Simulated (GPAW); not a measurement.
Planning a run of GPAW 26.7.0 on GeS (Pnma). The input:

```python
import json
import numpy as np
from gpaw.mpi import world
from ase import Atoms
from gpaw import GPAW, PW, FermiDirac

atoms = Atoms(['Ge', 'Ge', 'Ge', 'Ge', 'S', 'S', 'S', 'S'],
    cell=[[10.4810000000, 0.0000000000, 0.0000000000],
      [0.0000000000, 3.6460000000, 0.0000000000],
      [0.0000000000, 0.0000000000, 4.2990000000]],
    scaled_positions=[[0.1221000000, 0.2500000000, 0.1277000000],
      [0.3779000000, 0.7500000000, 0.6277000000],
      [0.6221000000, 0.2500000000, 0.3723000000],
      [0.8779000000, 0.7500000000, 0.8723000000],
      [0.8495000000, 0.2500000000, 0.5023000000],
      [0.6505000000, 0.7500000000, 0.0023000000],
      [0.3495000000, 0.2500000000, 0.9977000000],
      [0.1505000000, 0.7500000000, 0.4977000000]],
    pbc=(True, True, True))
calc = GPAW(mode=PW(450),
    xc='PBE',
    kpts={'size': (2, 6, 6), 'gamma': True},
    occupations=FermiDirac(0.001),
    nbands=-10,
    convergence={'density': 1e-6, 'bands': -3},
    maxiter=100,
    txt='gs.txt')
atoms.calc = calc
res = {'energy': atoms.get_potential_energy()}
kpts = calc.get_ibz_k_points()
res['kpts'] = kpts
res['eigenvalues'] = [calc.get_eigenvalues(kpt=k) for k in range(len(kpts))]
res['n_electrons'] = calc.get_number_of_electrons()
calc.write('gs.gpw')

if world.rank == 0:
    with open('result.json', 'w') as f:
        json.dump(res, f, default=lambda x: x.tolist())
```

```sh
mpirun -n 4 gpaw python run.py
```

How long will it take on 4 MPI ranks of Arm Neoverse V2, shared host, and how much memory?

It took 22 s; on shared hardware allow 11 s to 44 s. Peak host memory was 0.84 GiB.

[Paths, hosts, dates, memory and timing lines, banners, echoed tables and standing remarks are left out of the program output.]

[Logs are printed without paths, hosts, clocks, repeated set-up lines and the standing remarks that a program may print on its own settings, such as how far it seeks lower states.]

[Runs of the session that timed out or met a known fault of the program may be left out.]

[Hosts, paths, dates, database ids (printed as entryN), source tags and the programs' standing remarks are cut or masked in the printed files.]
